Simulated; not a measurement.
## Fe2O3 (Hematite): exchange against the Hubbard U, a fit and a prediction

How does one exchange coupling of Fe2O3 (Hematite) follow the Hubbard U? One row of the series is withheld as a test of the fit.

Program: an electronic-structure code. Level of theory: PBEsol with U = 4.5 eV on Fe d; plane-wave spin-polarised DFT, collinear, default PAW files, exchange couplings from one run's states. Results are calculated unless marked as measured.

In doubt: warnings of the run leave room for a lower electronic state (in some of the runs), so energies may not be the lowest and differences between runs may mislead.

### Step 1. Set-up

The structure is trigonal, space group R-3c (No. 167). The conventional cell has a = 5.038 Å, b = 5.038 Å, c = 13.772 Å, α = 90.00°, β = 90.00°, γ = 120.00°. Nearest to Fe lie 6 O at 1.95 to 2.12 Å. O has 4 Fe at 1.95 to 2.12 Å nearest. Farther neighbours and most contacts between anions are not listed.

### Step 2. The reference run

The input, input.yaml:

```yaml
crystal:
  lattice:
    - [2.519, 1.4543453281, 4.5906666667]
    - [-2.519, 1.4543453281, 4.5906666667]
    - [0.0, -2.9086906562, 4.5906666667]
  atoms:
    - { symbol: Fe, position: [0.3553, 0.3553, 0.3553], spin: 3.8 }
    - { symbol: Fe, position: [0.1447, 0.1447, 0.1447], spin: 3.8 }
    - { symbol: Fe, position: [0.6447, 0.6447, 0.6447], spin: -3.8 }
    - { symbol: Fe, position: [0.8553, 0.8553, 0.8553], spin: -3.8 }
    - { symbol: O, position: [0.5559, 0.9441, 0.25] }
    - { symbol: O, position: [0.25, 0.5559, 0.9441] }
    - { symbol: O, position: [0.9441, 0.25, 0.5559] }
    - { symbol: O, position: [0.4441, 0.0559, 0.75] }
    - { symbol: O, position: [0.75, 0.4441, 0.0559] }
    - { symbol: O, position: [0.0559, 0.75, 0.4441] }
magnetization:
  spin_polarized: true
kpoints:
  mp_grid: { grid: [6, 6, 6] }
  band_path:
    path:
      - [0.0, 0.0, 0.0]
      - [0.5, 0.5, 0.5]
      - [0.7664231373, 0.2335768627, 0.5]
      - [0.5, -0.2335768627, 0.2335768627]
      - [0.5, 0.0, 0.0]
      - [0.0, 0.0, 0.0]
      - [0.3667884314, -0.3667884314, 0.0]
    npoints: 11
hamiltonian:
  xc: pbesol
  hubbard:
    sites: [{ species: Fe, l: d, u_eff: 4.5, starting_ns: occupation_matrices }]
    projectors: ortho-atomic
scf:
  occupations: { method: fermi_dirac, width: 0.1 }
  lower_state_search: "off"
output:
  write_bands: true
  eigenstates:
    nscf_kmesh: { grid: [6, 6, 6] }
    top_band: c75
    exchange_couplings: { magnetic: [{ species: Fe }] }
checkpoint:
  read: ground.run
```

The run is started by

```sh
> dft run input.yaml --threads 4 --pin off --max-ram 15360MiB --backend cpu --events-out ev --progress --plain --runs-dir out
```

Numbers of over 12 decimals in the logs are rounded to 6 here.

Log:

```text
[...]
k-point 1 ↑: bands = [... 46 lower, 9.9029, 10.0845, 10.3040, 10.6552, 12.6848, 12.9546, 13.0468, 13.2666, ... 16 higher]
  k-point 2 ↑: bands = [... 46 lower, 9.6226, 9.8303, 10.3083, 10.6822, 12.7464, 12.8642, 13.0439, 13.2328, ... 16 higher]
  k-point 31 ↓: bands = [... 46 lower, 9.6207, 9.6207, 10.8102, 10.8102, 12.8006, 12.8006, 13.0040, 13.0653, ... 16 higher]
Occupation matrices written to <dir>
[key lines of the parts left out:]
SCF converged after 15 iterations
Magnetization: 0.0000 μB (50.0000 up, 50.0000 down)
Free energy (F): -21149.474841 eV
Fermi energy:    11.723428 eV
```

Run time: 15 min. Hardware: 4 threads of Arm Neoverse V1, shared host; peak memory 1.8 GiB; 61 min of CPU time.

The state is antiferromagnetic, the couplings are taken by the formula for constrained moments, and E = −Σ J_ij e_i·e_j over ordered pairs of unit vectors. The series follows the Fe–Fe pairs at 3.36 Å that are the strongest in this run. The other runs read the same saved state with another U_eff and converge it again.

### Step 3. The series

| U (eV) | J (meV) | mean-field temperature (K) | largest moment (μB) | cheapest rotation on the mesh | gap |
| --- | --- | --- | --- | --- | --- |
| 0 | -44.49 | 2019 | 3.30 | negative | open |
| 2.7 | ? | ? | ? | ? | ? |
| 4.5 | -22.34 | 1154 | 3.82 | negative | open |
| 6.3 | -16.78 | 924 | 3.89 | negative | open |

The cheapest rotation is the lowest energy of a small turn of the moments; a negative one marks a state that is not the lowest by its couplings. Wanted: J at U = 2.7 eV.

### Step 4. The fit

As a first guess: antiferromagnetic exchange by virtual hops, direct or through an anion, goes as t²/(U + Δ) in its simplest form, with a hopping t and an offset Δ that U does not change. Then 1/|J| is a straight line in U: 1/|J| = a + b U.

| x = U | y = 1/\|J\| | x − x̄ | y − ȳ | fit |
| --- | --- | --- | --- | --- |
| 0 | 0.02248 | -3.6 | -0.0198 | 0.02172 |
| 4.5 | 0.04476 | 0.900 | 0.00248 | 0.04742 |
| 6.3 | 0.05959 | 2.70 | 0.0173 | 0.05770 |

With x̄ = 3.6 and ȳ = 0.04228, least squares gives b = Σ(x − x̄)(y − ȳ)/Σ(x − x̄)² = 0.005711 and a = ȳ − b x̄ = 0.02172. At x = 2.7 the line gives y = 0.03714, so J = -26.9 meV.

### Step 5. Results

| Item | Value |
| --- | --- |
| J predicted by the fit | -26.9 meV |
| J of the withheld run | -30.6 meV |
| mean-field temperature of the withheld run | 1467 K |
| largest moment of the withheld run | 3.72 μB |
| its cheapest rotation and gap | negative, open |

**Reading.** The fit predicts -26.9 meV, and the withheld run gave -30.6 meV: a miss of 12 %. The line holds the rows used within 6 % of J. No offset Δ is read from this fit. In 4 of the 4 runs the program gave no Tyablikov temperature (state not lowest). In every row the state is not the lowest by its own couplings, so another order may lie lower. Where the cheapest rotation is negative the state is not the lowest by its own couplings, or nearly so, and the mean-field temperature can be that of another order; the fit is made on J alone.

To bear in mind: Temperatures are mean-field values for classical spins, which lie above the model's own transition. Against total energies, these couplings put the other orders at 23 meV («antiferro q=(0,0,1/2) +−+−+−−+», self-consistent 24), 23 meV («antiferro q=(1/2,1/2,1/2) +−+−−++−», self-consistent 26), 16 meV («antiferro +−−+», self-consistent 41) and 180 meV («ferro ++++», self-consistent 205) a magnetic atom above «antiferro ++−−» (free energies at a smearing of 0.1 eV; pairs out to 8.0 Å, the last 1 Å of which moves the sums by up to 2.7 meV; q in fractions of the reciprocal vectors of the smallest cell). The cell is a database entry; whether it is the phase that this substance takes at low temperature was not checked, so the results belong to this structure alone. The program's own search for lower states was off in the run that this rests on.

[Logs and program files are shortened in this print: banners, set-up blocks, solver, clock and traceback lines can be left out without a mark of their own.]

[Logs are printed without paths, hosts, clocks, repeated set-up lines and the standing remarks that a program may print on its own settings, such as how far it seeks lower states.]

[Hosts, paths, dates, database ids (printed as entryN), source tags and the programs' standing remarks are cut or masked in the printed files.]

[Where a cell is said to come from a database of computed structures, the database is the Materials Project.]
